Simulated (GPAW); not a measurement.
# Energy-loss spectra of HfTa at finite momentum

What would EELS show for HfTa at finite q?

Program: GPAW 26.7.0. Level of theory: DFT, PBE, plane-wave PAW (GPAW data sets), scalar-relativistic, RPA, finite momentum transfer. Results are calculated unless marked as measured.

### 1. The structure

Symmetry: Cmmm, No. 65, orthorhombic system. The conventional cell has a = 3.425 Å, b = 4.799 Å, c = 4.848 Å, α = 90.00°, β = 90.00°, γ = 90.00°. Ta has 4 Ta at 2.95 Å and 4 Hf at 2.97 Å nearest. Hf has 4 Hf at 2.95 Å and 4 Ta at 2.97 Å nearest. Farther neighbours are not listed.

Coordinates:

```cif
data_structure
_symmetry_space_group_name_H-M 'Cmmm'
_symmetry_Int_Tables_number 65
_cell_length_a 3.4255
_cell_length_b 4.7992
_cell_length_c 4.8476
_cell_angle_alpha 90.000
_cell_angle_beta 90.000
_cell_angle_gamma 90.000
_cell_volume 79.69
loop_
_atom_site_label
_atom_site_type_symbol
_atom_site_symmetry_multiplicity
_atom_site_Wyckoff_symbol
_atom_site_fract_x
_atom_site_fract_y
_atom_site_fract_z
_atom_site_occupancy
Ta1 Ta 2 c 0.50000 0.00000 0.50000 1
Hf1 Hf 2 a 0.00000 0.00000 0.00000 1
```

### 2. Ground state

First the ground state: is it a metal or has it a gap?

This step: DFT, PBE, plane-wave PAW (GPAW data sets), scalar-relativistic, ground state (GPAW 26.7.0).

File gs.py:

```python
from ase import Atoms
from ase.dft.bandgap import bandgap
from gpaw import GPAW, PW, FermiDirac

atoms = Atoms(['Ta', 'Hf'],
              cell=[[1.71274700, -2.39960100, 0.00000000],
                    [1.71274700, 2.39960100, 0.00000000],
                    [0.00000000, 0.00000000, 4.84755500]],
              scaled_positions=[[0.50000000, 0.50000000, 0.50000000],
                                [0.00000000, 0.00000000, 0.00000000]],
              pbc=[True, True, True])
atoms.calc = GPAW(mode=PW(450), xc='PBE', kpts={'size': (8, 8, 5), 'gamma': True},
                  occupations=FermiDirac(0.05), maxiter=150, txt='gs.txt')
print('energy (eV)', atoms.get_potential_energy())
print('Fermi level (eV)', atoms.calc.get_fermi_level())
print('valence electrons', atoms.calc.get_number_of_electrons())
print('gap (eV)', bandgap(atoms.calc, output=None)[0])
print('direct gap (eV)', bandgap(atoms.calc, direct=True, output=None)[0])
atoms.calc.write('gs.gpw')
```

Command:

```
OMP_NUM_THREADS=1 python gs.py
```

Numbers of over 12 decimals in the logs are rounded to 6 here.

The program printed:

```text
__  _  _
 | _ |_)|_||  |
 |__||  | ||/\| - 26.7.0

Versions:
  Python: 3.12.14
  ASE:    3.29.0
  Numpy:  2.5.5
  Scipy:  1.18.1
  Libxc:  7.0.0

Input parameters:
  mode=PW(ecut=450.000000),
  kpts=MonkhorstPack(size=(8, 8, 5), gamma=True),
  maxiter=150,
  occupations=Occupations(name='fermi-dirac', width=0.05, fixmagmom=False),
  xc=XC(name='PBE')

Diagonalizing LCAO Hamiltonian
Converting LCAO to pw mode

[...]
|          0 |       -56.389 |     2.000 |
|        ... |               |           |
|          3 |       -22.842 |     2.000 |
|          4 |       -22.666 |     2.000 |
[...]
|         17 |        15.492 |     0.000 |
|         18 |        16.285 |     0.000 |

No gap
No difference between direct/indirect transitions

--- standard output ---
energy (eV) -17.049474
Fermi level (eV) 10.753851
valence electrons 25.0
gap (eV) 0.0
direct gap (eV) 0.0
[key lines of the parts left out:]
Converged in 9 steps
Free energy:     -17.064376
dipole moment: (-12.426454, 0.000000, -17.585178)  # |e|*Ang
```

Run time: 14 s. Hardware: 1 thread of Arm Neoverse V2, shared host; peak memory 0.16 GiB.

Read-outs, printed or worked out from the files:

```
energy       : -17.05 eV
Fermi energy : 10.75 eV
electrons    : 25
```

There are states at the Fermi level within the smearing, so the occupations stay smeared.

### 3. Bands for the response

The response needs many more empty bands than the density does.

This step: DFT, PBE, plane-wave PAW (GPAW data sets), scalar-relativistic, bands at fixed density (GPAW 26.7.0).

File nscf.py:

```python
from ase.dft.bandgap import bandgap
from gpaw import GPAW, FermiDirac

calc = GPAW('gs.gpw').fixed_density(kpts={'size': (16, 16, 10), 'gamma': True}, nbands=41, convergence={'bands': 35},
                                    occupations=FermiDirac(0.05), txt='nscf.txt')
print('gap (eV)', bandgap(calc, output=None)[0])
print('direct gap (eV)', bandgap(calc, direct=True, output=None)[0])
print('top band over the Fermi level (eV)', min(calc.get_eigenvalues(kpt=k)[34] for k in range(len(calc.get_ibz_k_points()))) - calc.get_fermi_level())
calc.write('full.gpw', mode='all')
```

Command:

```
OMP_NUM_THREADS=1 python nscf.py
```

The program printed:

```text
Diagonalizing LCAO Hamiltonian
Converting LCAO to pw mode
convergence criteria:
- Maximum integral of absolute [eigenst]ate change: 4e-08 eV^2 / valence electron
maximum number of iterations: 150

SCF iterations
|iter     |      energy | eigst |  dens |
|iter:   1||             | +3.10 |       |
|iter:   2||             | +1.56 |       |
|iter:   3||             | +0.58 |       |
[...]
|iter:  11||             | -5.98 |       |
|iter:  12||             | -6.74 |       |
|iter:  13||             | -7.43c|       |
SCF steps: 13
  __  _  _
 | _ |_)|_||  |
 |__||  | ||/\| - 26.7.0

Versions:
  Python: 3.12.14
  ASE:    3.29.0
  Numpy:  2.5.5
  Scipy:  1.18.1
  Libxc:  7.0.0

Input parameters:
  mode=PW(ecut=450.000000),
  convergence={'bands': 35},
  gpts=array([15, 15, 24]),
  kpts=MonkhorstPack(size=(16, 16, 10), gamma=True),
  maxiter=150,
  nbands=41,
  occupations=Occupations(name='fermi-dirac', width=0.05, fixmagmom=False),
  parallel={},
  xc=XC(name='PBE')

--- standard output ---
gap (eV) 0.0
direct gap (eV) 0.0
top band over the Fermi level (eV) 27.093020
```

Run time: 4.3 min. Hardware: 1 thread; peak memory 0.48 GiB.

### 4. Loss at finite momentum

The inverse dielectric function at finite momentum is what electrons and inelastic X-rays measure.

This step: DFT, PBE, plane-wave PAW (GPAW data sets), scalar-relativistic, RPA, finite momentum transfer (GPAW 26.7.0).

File eels.py:

```python
import numpy as np
from gpaw.response.df import DielectricFunction

df = DielectricFunction('full.gpw', frequencies={'type': 'nonlinear', 'domega0': 0.03, 'omega2': 8},
                        ecut=30,
                        eta=0.1,
                        nbands=35,
                        txt='df.txt')
for i, q_c in enumerate([[0.0000000000, 0.0625000000, 0.0000000000], [0.0000000000, 0.1875000000, 0.0000000000], [0.0000000000, 0.3125000000, 0.0000000000], [0.0000000000, 0.5000000000, 0.0000000000], [0.0000000000, 0.7500000000, 0.0000000000], [0.0000000000, 1.0000000000, 0.0000000000]]):
    df.get_eels_spectrum(xc='RPA', q_c=np.array(q_c), filename=f'eels_{i}.csv')
```

Command:

```
OMP_NUM_THREADS=1 python eels.py
```

The program printed:

```text
Using integrator: PointIntegrator
NonLinearFrequencyDescriptor(from 0.000 to 100.485 eV, 541 points)
Nonperiodic BCs:  [False False False]
Using integrator: PointIntegrator
NonLinearFrequencyDescriptor(from 0.000 to 100.485 eV, 541 points)
Nonperiodic BCs:  [False False False]
Using integrator: PointIntegrator

Calculating chi0 body with:
    Ground state adapter containing:
    Number of spins: 1
    Number of kpoints: 2560
    Number of irreducible kpoints: 438
    Number of completely occupied states: 10
    Number of partially occupied states: 14

    Linear response parametrization:
    q_c: [0.0, 0.0625, 0.0]
    Number of frequency points: 541
    Planewave cutoff: 30.0
    Number of bands: 35
    Number of planewaves: 19
    Broadening (eta): 0.1

Integrating chi0 body.

Symmetries of q_c:
    Direct symmetries (Uq -> q): 2
    Indirect symmetries (TUq -> q): 0
In total 2 allowed symmetries.

1536 groups of equivalent kpoints. 40.0% reduction.

Integral kind: spectral function
```

It took 3.4 min on 1 thread; peak memory 0.29 GiB.

This step gave:

- centre of weight of the strongest loss peak in the window: 20.24 eV

The loss function −Im 1/ε(q,E) has structure finer than the step of the table below, so its rows give means over 2 eV, whole bins alone (the curve runs from 0 to 26.9 eV). Peaks (eV: height): q = 0.14 Å⁻¹ 20.4: 4.43; q = 0.42 Å⁻¹ 20.4: 3.45; q = 0.70 Å⁻¹ 20.6: 2.38; q = 1.13 Å⁻¹ 21.0: 1.22; q = 1.69 Å⁻¹ 21.0: 0.704, 23.9: 0.546.

The momentum lies along (0.81, 0.58, 0.00); shown as far as the bands summed reach, 27 eV; sum at mesh points, not converged in k. Loss function −Im 1/ε(q,E) against energy loss; means over each step:

```tsv
energy loss (eV)	q = 0.14 Å⁻¹	q = 0.42 Å⁻¹	q = 0.70 Å⁻¹	q = 1.13 Å⁻¹	q = 1.69 Å⁻¹
2	0.0621	0.0569	0.0535	0.0596	0.0673
4	0.0711	0.0738	0.0874	0.124	0.140
6	0.0885	0.0995	0.117	0.152	0.172
8	0.188	0.206	0.211	0.198	0.159
10	0.234	0.297	0.372	0.371	0.196
12	0.366	0.357	0.354	0.317	0.201
14	0.373	0.387	0.388	0.334	0.228
16	0.521	0.596	0.522	0.389	0.313
18	1.63	1.41	1.06	0.738	0.439
20	3.64	2.94	2.08	1.15	0.575
22	1.82	1.67	1.72	1.12	0.541
24	0.487	0.555	0.822	0.901	0.518
```

### 5. Results

- centre of weight of the strongest loss peak in the window (loss at finite momentum, q = 0.14 per Å): 20.2 eV

What this shows: At q = 0.14 Å⁻¹ the loss function has distinct maxima near 20.4 eV. Loss at finite momentum: the centre of weight of the main loss peak, taken over the points above half height, moves from 20.2 eV at q = 0.14 Å⁻¹ to 21.4 eV at 1.13 Å⁻¹. Heights and fine structure depend on the k-mesh and the broadening typed. Spin-orbit coupling is left out although heavy atoms are present. The window ends at 27 eV, and stronger loss can lie above it. 

[Machine, clock and banner lines and Python warnings are left out of the logs.]

[Logs are printed without paths, hosts, clocks, repeated set-up lines and the standing remarks that a program may print on its own settings, such as how far it seeks lower states.]

[Hosts, paths, dates, database ids (printed as entryN), source tags and the programs' standing remarks are cut or masked in the printed files.]
